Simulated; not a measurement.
# Th3N4: band edges against volume, part 2 of 3

Wanted: the band edges of Th3N4 over a range of volumes.

DFT PBEsol, scalar-relativistic, plane waves, PAW.

So far, gap (eV): step 3 (effective masses) 1.39; step 6 (V/V0 1.05) 1.54.

## 8. Band mesh and path, V/V0 1.025

input.yaml

```yaml
crystal:
  lattice:
    - [1.9458695266, 1.123448295, 9.2779189594]
    - [-1.9458695266, 1.123448295, 9.2779189594]
    - [0.0, -2.24689659, 9.2779189594]
  atoms:
    - { symbol: Th, position: [1.0, 0.0, 0.0] }
    - { symbol: Th, position: [0.2212363954, 0.2212363954, 0.2212363954] }
    - { symbol: Th, position: [0.7787636046, 0.7787636046, 0.7787636046] }
    - { symbol: "N", position: [0.3766974796, 0.3766974796, 0.3766974796] }
    - { symbol: "N", position: [0.6233025204, 0.6233025204, 0.6233025204] }
    - { symbol: "N", position: [0.1330617515, 0.1330617515, 0.1330617515] }
    - { symbol: "N", position: [0.8669382485, 0.8669382485, 0.8669382485] }
kpoints:
  mp_grid: { grid: [9, 9, 9] }
  band_path:
    path:
      - [[0.0, 0.0, 0.0], [0.5, 0.5, 0.5], [0.8235584, 0.1764416, 0.5]]
      - [[0.5, -0.1764416, 0.1764416], [0.5, 0.0, 0.0], [0.0, 0.0, 0.0], [0.3382208, -0.3382208, 0.0]]
      - [[0.6617792, 0.0, 0.3382208], [0.5, 0.0, 0.5], [0.0, 0.0, 0.0]]
    npoints: 8
hamiltonian:
  xc: pbesol
scf:
  occupations: { method: gaussian, width: 0.01 }
  n_extra_bands: 13
output:
  eigenvalues: true
  boltztrap: { nscf_kmesh: [12, 12, 12] }
checkpoint:
  read: start.run
  write: ck
  compress: false
  write_wavefunctions: false
  write_every: 100000
```

Run with:

```bash
$ dft run input.yaml --threads 4 --pin off --max-ram 9216MiB --backend cpu --events-out ev --progress --plain --runs-dir out
```

Wall time 5.5 s (4 threads of AMD EPYC 9B45 (Zen 5), shared host); peak memory 0.76 GiB.

The electronic bands at the labelled points (eV, zero at the Fermi level of the run; v1 is the highest filled band, c1 the lowest empty one):

```
     point     v4     v3     v2     v1    c1    c2    c3    c4
         Γ  -3.03  -1.71  -1.71  -1.28  0.96  1.40  1.75  1.75
   halfway  -2.70  -1.68  -1.68  -1.49  1.04  1.50  1.81  1.81
         T  -2.28  -1.83  -1.64  -1.64  1.13  1.82  1.91  1.91
   halfway  -2.38  -1.92  -1.54  -1.30  1.32  1.60  1.84  2.26
        H2  -2.13  -1.87  -1.38  -0.74  1.11  1.57  1.97  2.01
jump to H0  -2.13  -1.87  -1.38  -0.74  1.11  1.57  1.97  2.01
   halfway  -1.79  -1.68  -1.20  -1.03  1.25  1.38  2.05  2.15
         L  -1.92  -1.81  -1.37  -1.24  0.99  1.57  2.08  2.55
   halfway  -2.20  -1.99  -1.65  -1.51  0.90  1.53  2.04  2.23
         Γ  -3.03  -1.71  -1.71  -1.28  0.96  1.40  1.75  1.75
   halfway  -2.23  -2.00  -1.86  -1.49  1.24  1.25  2.10  2.32
        S0  -2.10  -1.85  -1.37  -0.74  1.10  1.60  1.90  2.04
jump to S2  -2.10  -1.85  -1.37  -0.74  1.10  1.60  1.90  2.04
   halfway  -1.94  -1.82  -1.57  -1.05  0.96  1.68  2.15  2.27
         F  -1.73  -1.63  -1.42  -1.39  0.72  1.84  2.04  2.42
   halfway  -2.59  -1.75  -1.70  -1.59  0.96  1.65  2.13  2.23
         Γ  -3.03  -1.71  -1.71  -1.28  0.96  1.40  1.75  1.75
```

The path shows an indirect gap of 1.46 eV (valence top at S0, conduction bottom at F). The least direct gap is 1.84 eV.

## 9. Curvature at the band edges, V/V0 1.025

input.yaml, the sections that differ from step 8:

```yaml
kpoints:
  mp_grid: { grid: [9, 9, 9] }
output:
  eigenvalues: true
  eigenstates:
    kpoints:
      - [0.0, -0.5, -0.5]
      - [0.002477558, -0.502477558, -0.5]
      - [0.001430419, -0.498569581, -0.502860838]
      - [0.011813013, -0.488186987, -0.488186987]
      - [0.002763357, -0.500740439, -0.502022918]
      - [0.000740439, -0.502763357, -0.497977082]
      - [0.01010496, -0.493398836, -0.491646938]
      - [-0.006601164, -0.51010496, -0.508353062]
      [... 204 more points cut here ...]
# crystal, hamiltonian, scf, checkpoint: as in step 8
```

The job ended after 5.9 s (4 threads; peak memory 0.81 GiB).

At V/V0 = 1.025 the gap is 1.46 eV, from S0 to F, against 1.54 eV (S0 to F) at 1.05.

## 10. Another volume, V/V0 0.975

The cell differs from the one that the last finished run ended in (a 9.546 → 9.321 Å, b 9.546 → 9.321 Å, c 9.546 → 9.321 Å, α 23.5 → 23.8°, β 23.5 → 23.8°, γ 23.5 → 23.8°).

input.yaml

```yaml
crystal:
  lattice:
    - [1.9212175917, 1.1092154938, 9.0532736834]
    - [-1.9212175917, 1.1092154938, 9.0532736834]
    - [0.0, -2.2184309875, 9.0532736834]
  atoms:
    - { symbol: Th, position: [1.0, 0.0, 0.0] }
    - { symbol: Th, position: [0.2217405347, 0.2217405347, 0.2217405347] }
    - { symbol: Th, position: [0.7782594653, 0.7782594653, 0.7782594653] }
    - { symbol: "N", position: [0.3768617894, 0.3768617894, 0.3768617894] }
    - { symbol: "N", position: [0.6231382106, 0.6231382106, 0.6231382106] }
    - { symbol: "N", position: [0.1327483349, 0.1327483349, 0.1327483349] }
    - { symbol: "N", position: [0.8672516651, 0.8672516651, 0.8672516651] }
kpoints:
  mp_grid: { grid: [9, 9, 9] }
hamiltonian:
  xc: pbesol
scf:
  occupations: { method: gaussian, width: 0.02 }
output:
  forces: true
  stress: true
  eigenvalues: true
relax:
  adjacent_minimum: "off"
  f_tol: 0.001
  max_steps: 60
  cell: { stress_tol: 0.02, fix: [volume] }
```

Wall time 19 s (4 threads); peak memory 0.69 GiB.

Relaxation path:

```
step  energy less that of the first step (eV)  largest force component (eV/Å)  pressure (GPa)  volume (Å³)
   1                                   0.0000                          0.2948            0.42       115.76
   2                                   0.0491                          1.0642           -2.28       115.76
   3                                  -0.0069                          0.0183           -0.49       115.76
   4                                  -0.0070                          0.0096           -0.42       115.76
   5                                  -0.0070                          0.0029           -0.42       115.76
   6                                  -0.0070                          0.0006           -0.42       115.76
  7*                                  -0.0072                          0.0005           -0.42       115.76
   8                                  -0.0072                          0.0004           -0.44       115.76
  9*                                  -0.0072                          0.0004           -0.44       115.76
```

Relaxation steps marked * repeat the geometry before them on a plane-wave basis chosen anew for their cell, so energy and pressure can jump there. Relaxation step 2 was tried and not accepted.

The run keeps the 12 symmetry operations that it works with, so distortions that break them were not tested.

```
conventional cell, symmetrised  before   after  change
                         a (Å)   3.842   3.856  +0.3 %
                         b (Å)   3.842   3.856  +0.3 %
                         c (Å)  27.160  26.971  -0.7 %
              volume (Å³/atom)   16.54   16.54  -0.0 %
```

The atoms that moved most (Å, as changes of fractional coordinates times the final cell):

```
atom     dx     dy      dz  length
 Th3  0.000  0.000  -0.014   0.014
 Th2  0.000  0.000   0.014   0.014
  N6  0.000  0.000  -0.008   0.008
  N7  0.000  0.000   0.008   0.008
```

The relaxation ends with a largest force component of 4.5e-4 eV/Å.

## 11. Bands over the whole zone, V/V0 0.975

input.yaml

```yaml
crystal:
  lattice:
    - [1.9279269751, 1.113089158, 8.9903706893]
    - [-1.9279269751, 1.113089158, 8.9903706893]
    - [0.0, -2.226178316, 8.9903706893]
  atoms:
    - { symbol: Th, position: [1.0, 0.0, 0.0] }
    - { symbol: Th, position: [0.222244496, 0.222244496, 0.222244496] }
    - { symbol: Th, position: [0.777755504, 0.777755504, 0.777755504] }
    - { symbol: "N", position: [0.376996384, 0.376996384, 0.376996384] }
    - { symbol: "N", position: [0.623003616, 0.623003616, 0.623003616] }
    - { symbol: "N", position: [0.1324501238, 0.1324501238, 0.1324501238] }
    - { symbol: "N", position: [0.8675498762, 0.8675498762, 0.8675498762] }
kpoints:
  mp_grid: { grid: [9, 9, 9] }
  band_path:
    path:
      - [[0.0, 0.0, 0.0], [0.5, 0.5, 0.5], [0.82311421, 0.17688579, 0.5]]
      - [[0.5, -0.17688579, 0.17688579], [0.5, 0.0, 0.0], [0.0, 0.0, 0.0], [0.33844289, -0.33844289, 0.0]]
      - [[0.66155711, 0.0, 0.33844289], [0.5, 0.0, 0.5], [0.0, 0.0, 0.0]]
    npoints: 8
hamiltonian:
  xc: pbesol
scf:
  occupations: { method: gaussian, width: 0.01 }
  n_extra_bands: 13
output:
  eigenvalues: true
  boltztrap: { nscf_kmesh: [12, 12, 12] }
checkpoint:
  read: start.run
  write: ck
  compress: false
  write_wavefunctions: false
  write_every: 100000
```

Elapsed: 6.2 s, on 4 threads; peak memory 0.73 GiB.

The electronic bands at the labelled points (eV, zero at the Fermi level of the run; v1 is the highest filled band, c1 the lowest empty one):

```
     point     v4     v3     v2     v1    c1    c2    c3    c4
         Γ  -3.13  -1.86  -1.86  -1.34  1.08  1.40  1.58  1.58
   halfway  -2.78  -1.81  -1.81  -1.55  1.17  1.54  1.65  1.65
         T  -2.37  -1.89  -1.75  -1.75  1.27  1.75  1.75  1.96
   halfway  -2.40  -1.99  -1.62  -1.28  1.27  1.61  1.94  2.28
        H2  -2.13  -1.87  -1.45  -0.67  1.15  1.57  1.97  2.00
jump to H0  -2.13  -1.87  -1.45  -0.67  1.15  1.57  1.97  2.00
   halfway  -1.80  -1.67  -1.22  -0.98  1.25  1.45  2.06  2.13
         L  -2.00  -1.81  -1.39  -1.22  0.98  1.65  2.14  2.58
   halfway  -2.23  -2.05  -1.72  -1.56  0.83  1.53  2.11  2.16
         Γ  -3.13  -1.86  -1.86  -1.34  1.08  1.40  1.58  1.58
   halfway  -2.31  -2.03  -1.89  -1.55  1.14  1.23  2.20  2.40
        S0  -2.10  -1.85  -1.45  -0.67  1.14  1.61  1.87  2.04
jump to S2  -2.10  -1.85  -1.45  -0.67  1.14  1.61  1.87  2.04
   halfway  -1.99  -1.82  -1.58  -0.99  0.92  1.74  2.27  2.30
         F  -1.74  -1.61  -1.42  -1.38  0.65  1.92  2.18  2.46
   halfway  -2.65  -1.84  -1.78  -1.61  0.89  1.66  2.19  2.26
         Γ  -3.13  -1.86  -1.86  -1.34  1.08  1.40  1.58  1.58
```

The path shows an indirect gap of 1.32 eV (valence top at S0, conduction bottom at F). The least direct gap is 1.79 eV.

## 12. Effective masses, V/V0 0.975

input.yaml, the sections that differ from step 11:

```yaml
kpoints:
  mp_grid: { grid: [9, 9, 9] }
output:
  eigenvalues: true
  eigenstates:
    kpoints:
      - [0.0, -0.5, -0.5]
      - [0.002454713, -0.502454713, -0.5]
      - [0.001417229, -0.498582771, -0.502834458]
      - [0.011446895, -0.488553105, -0.488553105]
      - [0.002737876, -0.500733612, -0.502004265]
      - [0.000733612, -0.502737876, -0.497995735]
      - [0.009829922, -0.493641567, -0.491905823]
      - [-0.006358433, -0.509829922, -0.508094177]
      [... 98 more points cut here ...]
# crystal, hamiltonian, scf, checkpoint: as in step 11
```

Elapsed: 4.1 s, on 4 threads; peak memory 0.67 GiB.

At V/V0 = 0.975 the gap is 1.32 eV, from k = (0, -0.66, -0.34) to F, against 1.46 eV (S0 to F) at 1.025.

## 13. Another volume, V/V0 0.95

The cell differs from the one that the last finished run ended in (a 9.262 → 9.241 Å, b 9.262 → 9.241 Å, c 9.262 → 9.241 Å, α 24.0 → 23.8°, β 24.0 → 23.8°, γ 24.0 → 23.8°).

input.yaml

```yaml
crystal:
  lattice:
    - [1.9046545469, 1.0996528154, 8.9752243368]
    - [-1.9046545469, 1.0996528154, 8.9752243368]
    - [0.0, -2.1993056308, 8.9752243368]
  atoms:
    - { symbol: Th, position: [1.0, 0.0, 0.0] }
    - { symbol: Th, position: [0.2217405347, 0.2217405347, 0.2217405347] }
    - { symbol: Th, position: [0.7782594653, 0.7782594653, 0.7782594653] }
    - { symbol: "N", position: [0.3768617894, 0.3768617894, 0.3768617894] }
    - { symbol: "N", position: [0.6231382106, 0.6231382106, 0.6231382106] }
    - { symbol: "N", position: [0.1327483349, 0.1327483349, 0.1327483349] }
    - { symbol: "N", position: [0.8672516651, 0.8672516651, 0.8672516651] }
kpoints:
  mp_grid: { grid: [9, 9, 9] }
hamiltonian:
  xc: pbesol
scf:
  occupations: { method: gaussian, width: 0.02 }
output:
  forces: true
  stress: true
  eigenvalues: true
relax:
  adjacent_minimum: "off"
  f_tol: 0.001
  max_steps: 60
  cell: { stress_tol: 0.02, fix: [volume] }
```

Wall time 21 s (4 threads); peak memory 0.69 GiB.

Relaxation path:

```
step  energy less that of the first step (eV)  largest force component (eV/Å)  pressure (GPa)  volume (Å³)
   1                                   0.0000                          0.6177            5.45       112.79
   2                                   0.1625                          1.9851           -0.01       112.79
   3                                  -0.0322                          0.0564            3.39       112.79
   4                                  -0.0324                          0.0228            3.50       112.79
   5                                  -0.0325                          0.0114            3.49       112.79
   6                                  -0.0325                          0.0022            3.50       112.79
   7                                  -0.0325                          0.0001            3.50       112.79
  8*                                  -0.0331                          0.0004            3.50       112.79
   9                                  -0.0331                          0.0001            3.47       112.79
 10*                                  -0.0332                          0.0001            3.47       112.79
```

Relaxation steps marked * repeat the geometry before them on a plane-wave basis chosen anew for their cell, so energy and pressure can jump there. Relaxation step 2 was tried and not accepted.

The run keeps the 12 symmetry operations that it works with, so distortions that break them were not tested.

```
conventional cell, symmetrised  before   after  change
                         a (Å)   3.809   3.840  +0.8 %
                         b (Å)   3.809   3.840  +0.8 %
                         c (Å)  26.926  26.495  -1.6 %
              volume (Å³/atom)   16.11   16.11  -0.0 %
```

The atoms that moved most (Å, as changes of fractional coordinates times the final cell):

```
atom     dx     dy      dz  length
 Th2  0.000  0.000   0.028   0.028
 Th3  0.000  0.000  -0.028   0.028
  N6  0.000  0.000  -0.018   0.018
  N7  0.000  0.000   0.018   0.018
  N5  0.000  0.000  -0.006   0.006
  N4  0.000  0.000   0.006   0.006
```

Final coordinates:

```cif
data_structure
_symmetry_space_group_name_H-M 'P 1'
_symmetry_Int_Tables_number 1
_cell_length_a 9.1057
_cell_length_b 9.1057
_cell_length_c 9.1057
_cell_angle_alpha 24.346
_cell_angle_beta 24.346
_cell_angle_gamma 24.346
_cell_volume 112.79
loop_
_atom_site_label
_atom_site_type_symbol
_atom_site_fract_x
_atom_site_fract_y
_atom_site_fract_z
_atom_site_occupancy
Th1 Th 0.00000 0.00000 0.00000 1
Th2 Th 0.22280 0.22280 0.22280 1
Th3 Th 0.77720 0.77720 0.77720 1
N4 N 0.37707 0.37707 0.37707 1
N5 N 0.62293 0.62293 0.62293 1
N6 N 0.13206 0.13206 0.13206 1
N7 N 0.86794 0.86794 0.86794 1
```

The relaxation ends with a largest force component of 9.3e-5 eV/Å.

[end of part 2 of 3]

[Launcher and loader lines and one remark on files are left out of these logs.]

[Logs are printed without paths, hosts, clocks, repeated set-up lines and the standing remarks that a program may print on its own settings, such as how far it seeks lower states.]

[Hosts, paths, dates, database ids (printed as entryN), source tags and the programs' standing remarks are cut or masked in the printed files.]
